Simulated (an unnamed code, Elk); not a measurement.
# HfTeO (model structure) sheet: optical absorption, part 2 of 2

Wanted: the polarisability per area and the absorbance of a HfTeO (model structure) sheet. The cell was made here by substitution or stacking, whether or not such a phase is known. The cell is first relaxed with the unnamed code.

Elk 11.2.3 (patched build); DFT, PBE, all-electron APW+lo, Dirac cores, scalar-relativistic bands, independent-particle optical response without local fields.

So far: The starting structure; Relaxation.

### 3. Ground state

First the ground state: is it a metal or has it a gap?

This step: DFT, PBE, all-electron APW+lo, Dirac cores, scalar-relativistic bands, ground state (Elk 11.2.3 (patched build)).

The cell differs from the one that the last finished run ended in (c 29.552 → 19.140 Å).

Contents of elk.in:

```
tasks
  0
  120

xctype
  20

nempty
  30

lorbcnd
  .true.

rgkmax
  7.0

swidth
  0.0018375

maxscl
  100

epsengy
  1e-05

sppath
  './'

avec
  6.686353885401 0.000000005671 0.000000000000
  -3.343176947612 5.790552320615 0.000000000000
  0.000000000000 0.000000000000 36.169007840189

atoms
  3
  'Hf.in'
  1
  0.333333333333 0.666666666667 0.466838256700   0.000 0.000 0.000
  'Te.in'
  1
  0.000000000000 0.000000000000 0.572040250800   0.000 0.000 0.000
  'O.in'
  1
  0.666666666667 0.333333333333 0.427959749200   0.000 0.000 0.000

ngridk
  18 18 1
```

On the command line:

```
OMP_NUM_THREADS=4 elk
```

Numbers of over 12 decimals in the logs are rounded to 6 here.

Log:

```text
┌─────────────────────────┐
│ Elk code version 11.2.3 │
└─────────────────────────┘

All units are atomic (Hartree, Bohr, etc.)

┌─────────────────────────────────────────────────┐
│ Ground-state run starting from atomic densities │
└─────────────────────────────────────────────────┘

Lattice vectors :
   6.686353885      0.5671000000E-08   0.000000000
  -3.343176948       5.790552321       0.000000000
   0.000000000       0.000000000       36.16900784

Reciprocal lattice vectors :
  0.9397027755      0.5425376515      -0.000000000
 -0.9203015783E-09   1.085075301       0.000000000
   0.000000000      -0.000000000      0.1737173808

Unit cell volume      :    1400.380145
Brillouin zone volume :   0.1771306273

Muffin-tin inner radius fraction :   0.1000000000E-01

Nuclei treated as point charges

Species : 1 (Hf)
 parameters loaded from : Hf.in
 name : hafnium
 nuclear charge    :   -72.00000000
 electronic charge :    72.00000000
 atomic mass :    325367.3659
 muffin-tin radius :    2.470395796
 number of radial points in muffin-tin :   1393
 inner part over the whole radius :   0.9948850788E-02
 number on inner part of muffin-tin    :    996
 approximate nuclear radius :   0.1000320365E-03
 number of mesh points to nuclear radius :    522
 atomic positions (lattice), magnetic fields (Cartesian) :
  1 :   0.00000000  0.00000000  0.00000000    0.00000000  0.00000000  0.00000000

Species : 2 (Te)
 parameters loaded from : Te.in
 name : tellurium
 nuclear charge    :   -52.00000000
 electronic charge :    52.00000000
 atomic mass :    232600.5708
 muffin-tin radius :    2.600000000
 number of radial points in muffin-tin :   1193
 inner part over the whole radius :   0.9992174838E-02
 number on inner part of muffin-tin    :    851
 approximate nuclear radius :   0.8944870508E-04
 number of mesh points to nuclear radius :    430
 atomic positions (lattice), magnetic fields (Cartesian) :
  1 :   0.66666667  0.33333333  0.10520199    0.00000000  0.00000000  0.00000000

Species : 3 (O)
 parameters loaded from : O.in
 name : oxygen
 nuclear charge    :   -8.000000000
 electronic charge :    8.000000000
 atomic mass :    29165.12205
 muffin-tin radius :    1.588111583
 number of radial points in muffin-tin :    593
 inner part over the whole radius :   0.9856696176E-02
 number on inner part of muffin-tin    :    406
 approximate nuclear radius :   0.5115538663E-04
 number of mesh points to nuclear radius :    174
 atomic positions (lattice), magnetic fields (Cartesian) :
  1 :   0.33333333  0.66666667  0.96112149    0.00000000  0.00000000  0.00000000

Total number of atoms per unit cell :    3
Total muffin-tin volume :    153.5520094
 ratio of muffin-tin to unit cell volume :   0.1096502332

Spin treatment :
 spin-unpolarised

Number of Bravais lattice symmetries :   24
Number of crystal symmetries         :    6
Crystal has no inversion symmetry
Complex Hermitian eigensolver will be used

k-point grid :     18    18     1
k-point offset :    0.000000000       0.000000000       0.000000000
k-point set is reduced with full crystal symmetry group
Total number of k-points :       64

Muffin-tin radius times maximum |G+k| :    7.000000000
 using average radius
Maximum |G+k| for APW functions       :    3.153859988
Maximum (1/2)|G+k|²                   :    4.973416411
Maximum |G| for potential and density :    12.00000000
Constant for pseudocharge density :    8
 order of it for each species :   15  15  15
 order of it for pair densities of each species (exact exchange by exxq0 0: 15) :   12  13   4
Radial integration step length :    1

G-vector grid sizes :     27    27   140
Number of G-vectors :    40837

Maximum angular momentum used for
 APW functions            :    8
 outer part of muffin-tin :    6
 inner part of muffin-tin :    2

Total nuclear charge    :   -132.0000000
Total core charge       :    84.00000000
Total valence charge    :    48.00000000
Total excess charge     :    0.000000000
Total electronic charge :    132.0000000

Effective Wigner radius, rₛ :    1.363100262

Number of empty states         :     90
Total number of valence states :    115
Total number of core states    :     84

Conduction state local-orbitals added automatically
Third-order local-orbitals added for an l without core states : F
Total number of local-orbitals :    194

Exchange-correlation functional :     20     0     0
 Perdew-Burke-Ernzerhof, Phys. Rev. Lett. 77, 3865 (1996)
 gradient requirement :    1
 generalised gradient approximation (GGA)

Smearing type :    3
 Fermi-Dirac
Smearing width :   0.1837500000E-02
Effective electronic temperature (K) :    580.2366081

Mixing type :    3
 Broyden mixing, J. Phys. A: Math. Gen. 17, L317 (1984)

Kohn-Sham potential initialised from atomic data

┌──────────────────────────────┐
│ Self-consistent loop started │
└──────────────────────────────┘

┌─────────────────┐
│ Loop number : 1 │
└─────────────────┘

Energies :
 Fermi                       :    -0.83376451663635E-01
 sum of occupied eigenvalues :     -13449.413634590
 electron kinetic            :      24150.411667400
 core electron kinetic       :      23428.773005463
 Coulomb                     :     -45626.406896632
 Coulomb potential           :     -36949.148798813
 nuclear-nuclear             :      3451.9166199213
 electron-nuclear            :     -61217.461798919
 Hartree                     :      12139.138282366
 Madelung                    :     -27151.832497225
 xc potential                :     -650.67650317689
 exchange                    :     -487.40276137809
 correlation                 :     -7.418253
 electron entropic           :    -0.14610629475998E-03
 total energy                :     -21970.816389856

Density of states at Fermi energy :    11.41759803
 (states/Hartree/unit cell)

Estimated indirect band gap :   0.5595754638E-02
 from k-point 2 to k-point 1
Estimated direct band gap   :   0.2753353548E-01
 at k-point 2

Charges :
 core                        :    84.00000000
 valence                     :    48.00000000
 interstitial                :    5.051031277
 muffin-tins (core leakage)
  species : 1 (Hf)
   atom 1                    :    69.15781556     (  0.4035960316E-05)
  species : 2 (Te)
   atom 1                    :    50.13051007     (  0.4109945550E-03)
  species : 3 (O)
   atom 1                    :    7.660643088     ( -0.1458890231E-06)
 total in muffin-tins        :    126.9489687
 total calculated charge     :    131.9981134
 total charge                :    132.0000000
 error                       :   0.1886559354E-02

┌─────────────────┐
│ Loop number : 2 │
└─────────────────┘

Energies :
 Fermi                       :    -0.82090411463742E-01
 sum of occupied eigenvalues :     -13449.370189061
 electron kinetic            :      24150.371509470
 core electron kinetic       :      23428.658901287
 Coulomb                     :     -45626.499683814
 Coulomb potential           :     -36949.088650615
 nuclear-nuclear             :      3451.9166199213
 electron-nuclear            :     -61217.706290168
 Hartree                     :      12139.289986433
 Madelung                    :     -27151.955358507
 xc potential                :     -650.65304791617
 exchange                    :     -487.39968438385
 correlation                 :     -7.418328
 electron entropic           :    -0.14416659578596E-03
 total energy                :     -21970.946330789

Density of states at Fermi energy :    11.18660082
 (states/Hartree/unit cell)

Estimated indirect band gap :   0.5648201928E-02
 from k-point 18 to k-point 1
Estimated direct band gap   :   0.2744526659E-01
 at k-point 18

Charges :
 core                        :    84.00000000
 valence                     :    48.00000000
 interstitial                :    5.058449153
 muffin-tins (core leakage)
  species : 1 (Hf)
   atom 1                    :    69.16457402     (  0.4029833320E-05)
  species : 2 (Te)
   atom 1                    :    50.13220203     (  0.4109600025E-03)
  species : 3 (O)
   atom 1                    :    7.644774791     ( -0.1456873555E-06)
 total in muffin-tins        :    126.9415508
 total calculated charge     :    131.9981196
 total charge                :    132.0000000
 error                       :   0.1880395771E-02

RMS change in Kohn-Sham potential (target) :   0.8426237076     (  0.1000000000E-05)
Absolute change in total energy (target)   :   0.1299409326     (  0.1000000000E-04)

[... 15 loops left out ...]

┌──────────────────┐
│ Loop number : 18 │
└──────────────────┘

Energies :
 Fermi                       :     0.11891348836582E-01
 sum of occupied eigenvalues :     -13440.384988786
 electron kinetic            :      24152.121810860
 core electron kinetic       :      23427.993621754
 Coulomb                     :     -45627.544733169
 Coulomb potential           :     -36946.062312392
 nuclear-nuclear             :      3451.9166199213
 electron-nuclear            :     -61222.775200183
 Hartree                     :      12143.313847093
 Madelung                    :     -27154.513576973
 xc potential                :     -646.44448725334
 exchange                    :     -487.24888437714
 correlation                 :     -7.420354
 electron entropic           :    -0.31619655899563E-03
 total energy                :     -21970.092477074

Density of states at Fermi energy :    22.44921999
 (states/Hartree/unit cell)

Estimated indirect band gap :   0.8911733151E-02
 from k-point 18 to k-point 18
Estimated direct band gap   :   0.8911733151E-02
 at k-point 18

Charges :
 core                        :    84.00000000
 valence                     :    48.00000000
 interstitial                :    5.285339691
 muffin-tins (core leakage)
  species : 1 (Hf)
   atom 1                    :    69.54132239     (  0.3851218352E-05)
  species : 2 (Te)
   atom 1                    :    50.10091001     (  0.4058086647E-03)
  species : 3 (O)
   atom 1                    :    7.072427899     ( -0.1425679996E-06)
 total in muffin-tins        :    126.7146603
 total calculated charge     :    131.9983693
 total charge                :    132.0000000
 error                       :   0.1630748748E-02

RMS change in Kohn-Sham potential (target) :   0.7764044773E-06 (  0.1000000000E-05)
Absolute change in total energy (target)   :   0.1050815627E-05 (  0.1000000000E-04)

Convergence targets achieved

┌──────────────────┐
│ Loop number : 19 │
└──────────────────┘

Energies :
 Fermi                       :     0.11891301913295E-01
 sum of occupied eigenvalues :     -13440.384998323
 electron kinetic            :      24152.121799097
 core electron kinetic       :      23427.993612403
 Coulomb                     :     -45627.544730114
 Coulomb potential           :     -36946.062327782
 nuclear-nuclear             :      3451.9166199213
 electron-nuclear            :     -61222.775178301
 Hartree                     :      12143.313828265
 Madelung                    :     -27154.513566223
 xc potential                :     -646.44446963740
 exchange                    :     -487.24888421068
 correlation                 :     -7.420354
 electron entropic           :    -0.31619498706250E-03
 total energy                :     -21970.092485610

Density of states at Fermi energy :    22.44910546
 (states/Hartree/unit cell)

Estimated indirect band gap :   0.8911737609E-02
 from k-point 2 to k-point 2
Estimated direct band gap   :   0.8911737609E-02
 at k-point 2

Charges :
 core                        :    84.00000000
 valence                     :    48.00000000
 interstitial                :    5.285339633
 muffin-tins (core leakage)
  species : 1 (Hf)
   atom 1                    :    69.54132171     (  0.3851217627E-05)
  species : 2 (Te)
   atom 1                    :    50.10091101     (  0.4058086521E-03)
  species : 3 (O)
   atom 1                    :    7.072427647     ( -0.1425685263E-06)
 total in muffin-tins        :    126.7146604
 total calculated charge     :    131.9983693
 total charge                :    132.0000000
 error                       :   0.1630748703E-02

┌──────────────────────────────┐
│ Self-consistent loop stopped │
└──────────────────────────────┘

Warning : core states of species 2 leak from the muffin-tin :   0.4058086521E-03

Wrote STATE.OUT
```

Hardware: 4 threads of Arm Neoverse V1, shared host.

Read-outs, printed or worked out from the files:

```
total energy           : -21970 Ha
Fermi energy           : 0.3236 eV
DOS at the Fermi level : 0.8250 states/eV/cell
```

There are states at the Fermi level within the smearing, so the occupations stay smeared and the carriers get a Drude term.

### 4. Independent particles

With the density converged, the vertical transitions are summed over the zone.

This step: DFT, PBE, all-electron APW+lo, Dirac cores, scalar-relativistic bands, independent-particle optical response without local fields (Elk 11.2.3 (patched build)).

Changes to elk.in since step 3:

```diff
@@ -1,4 +1,10 @@
 tasks
-  0
-  120
+  121
+
+optcomp
+  1 1
+  3 3
+
+intraband
+  .true.
 
@@ -17,9 +23,7 @@
 swidth
-  0.0018375
+  0.0055124
 
-maxscl
-  100
-
-epsengy
-  1e-05
+wplot
+  400 100 0
+  0.0 0.55124
```

On the command line:

```
OMP_NUM_THREADS=4 elk
```

Log:

```text
┌─────────────────────────────────┐
│ Elk code version 11.2.3 started │
└─────────────────────────────────┘

Info(readinput): the functional depends on the density's gradient
 muffin-tin radial points multiplied by    2.00000
 (not where nrmtscf is given)

┌────────────────────┐
│ Current task : 121 │
└────────────────────┘
Info(checkmt): changed muffin-tin radius of species 1 (Hf) from   2.8000 to   2.4704
Info(checkmt): changed muffin-tin radius of species 3 (O) from   1.8000 to   1.5881

Info(findsymcrys): atomic basis shift (lattice) :
  0.6666666667      0.3333333333      0.5331617433
See GEOMETRY.OUT for new atomic positions

Info(dielectric):
 dielectric tensor written to EPSILON_ij.OUT
 optical conductivity written to SIGMA_ij.OUT
 plasma frequency written to PLASMA_ij.OUT
 for components
  i = 1, j = 1
  i = 3, j = 3

┌──────────────────┐
│ Elk code stopped │
└──────────────────┘
```

Read-outs, printed or worked out from the files:

- strongest absorbance peak: 6.524 eV
- peak absorbance: 15.73 %

Table of absorbance of the free sheet, E ∥ x by photon energy; read off at these points:

photon energy (eV), absorbance of the free sheet, E ∥ x (%) and a bar from the least value:
```
     0.50        2.9 
     1.00        4.5 ####
     1.50        6.9 #########
     2.00        7.0 ##########
     2.50        5.7 #######
     3.00        6.3 ########
     3.30        7.9 ############
     3.50        6.4 ########
     4.00        4.0 ###
     4.50        7.2 ##########
     5.00        6.5 ########
     5.50        6.8 #########
     6.00        9.2 ###############
     6.50       15.7 ##############################
     7.00       14.1 ##########################
     7.31       15.3 #############################
     7.50       13.4 #########################
     7.80       14.2 ##########################
     8.00       13.2 ########################
     8.50       10.2 #################
     9.00        9.1 ###############
     9.50       10.6 ##################
     9.56       10.7 ##################
    10.00        9.2 ###############
    10.50        8.5 #############
    11.00        6.3 ########
    11.50        4.7 ####
    12.00        4.8 #####
    12.50        4.2 ###
    13.00        4.1 ###
    13.50        4.1 ###
    14.00        5.1 #####
    14.50        3.7 ##
```

The Im polarisability per area, E ∥ x has structure finer than the step of the table below, so its rows give means over 0.25 eV, whole bins alone (the curve runs from 0.3 to 15.0 eV). Peaks (eV: height): 0.787: 8.75, 6.525: 4.53.

Table of Im polarisability per area, E ∥ x by photon energy; means over each step:

photon energy (eV), Im polarisability per area, E ∥ x (Å) and a bar:
```
     0.50        9.7 ##############################
     0.75        8.1 #########################
     1.00        7.6 #######################
     1.25        7.9 ########################
     1.50        7.7 ########################
     1.75        7.0 #####################
     2.00        5.8 #################
     2.25        3.8 ###########
     2.50        3.7 ###########
     2.75        3.7 ###########
     3.00        3.5 ##########
     3.25        3.9 ###########
     3.50        3.1 #########
     3.75        2.0 #####
     4.00        1.7 ####
     4.25        1.9 #####
     4.50        2.6 #######
     4.75        2.0 #####
     5.00        2.2 ######
     5.25        2.2 ######
     5.50        2.1 #####
     5.75        2.2 ######
     6.00        2.7 #######
     6.25        3.6 ##########
     6.50        4.4 #############
     6.75        3.9 ###########
     7.00        3.7 ###########
     7.25        3.9 ###########
     7.50        3.3 ##########
     7.75        3.3 #########
     8.00        3.1 #########
     8.25        2.8 ########
     8.50        2.1 ######
     8.75        1.9 #####
     9.00        1.8 ####
     9.25        1.8 #####
     9.50        1.9 #####
     9.75        1.8 ####
    10.00        1.6 ####
    10.25        1.5 ####
    10.50        1.4 ###
    10.75        1.1 ##
    11.00        1.0 ##
    11.25        0.8 #
    11.50        0.7 #
    11.75        0.6 #
    12.00        0.7 #
    12.25        0.6 #
    12.50        0.5 
    12.75        0.5 
    13.00        0.5 
    13.25        0.5 
    13.50        0.5 
    13.75        0.5 
    14.00        0.6 #
    14.25        0.5 
    14.50        0.4 
    14.75        0.4
```

Re polarisability per area, E ∥ x against photon energy:

```tsv
photon energy (eV)	Re polarisability per area, E ∥ x (Å)
0.5	-1.01
1.0	3.96
1.5	2.04
2.0	-0.177
2.5	0.973
3.0	0.740
3.5	-0.628
4.0	0.670
4.5	1.10
5.0	1.30
5.5	1.39
6.0	2.17
6.5	1.10
7.0	0.0387
7.5	-0.879
8.0	-1.10
8.5	-1.53
9.0	-1.06
9.5	-0.996
10.0	-1.30
10.5	-1.39
11.0	-1.36
11.5	-1.09
12.0	-0.945
12.5	-0.859
13.0	-0.741
13.5	-0.632
14.0	-0.598
14.5	-0.673
```

### 5. Results

```yaml
strongest_absorbance_peak: 6.52 eV
peak_absorbance: 15.7 %
```

**Reading.** At this level (PBE, independent particles) the HfTeO sheet is metallic or nearly so and absorbs 4.9 % of green light at normal incidence. In the base run the highest peak of the absorbance, the carriers’ rise at the lowest energies apart, is 15.7 % of normally incident light, at 6.52 eV (E ∥ x, up to 15 eV). The carriers' damping of 0.15 eV is typed, not computed; it shapes the response at the lowest energies. The run has no spin polarisation; magnetic order or correlation, untested here, could change the spectrum. Spin-orbit coupling is left out although heavy atoms are present. The sum runs over mesh points, so small or evenly spaced maxima can still be ripples of the mesh. In the base run the cell is 19.1 Å high, and the in-plane polarisability is (ε − 1) times that height over 4π; a run in another cell uses its own height.

[Machine, clock and banner lines and Python warnings are left out of the logs.]

[Logs are printed without paths, hosts, clocks, repeated set-up lines and the standing remarks that a program may print on its own settings, such as how far it seeks lower states.]

[Hosts, paths, dates, database ids (printed as entryN), source tags and the programs' standing remarks are cut or masked in the printed files.]
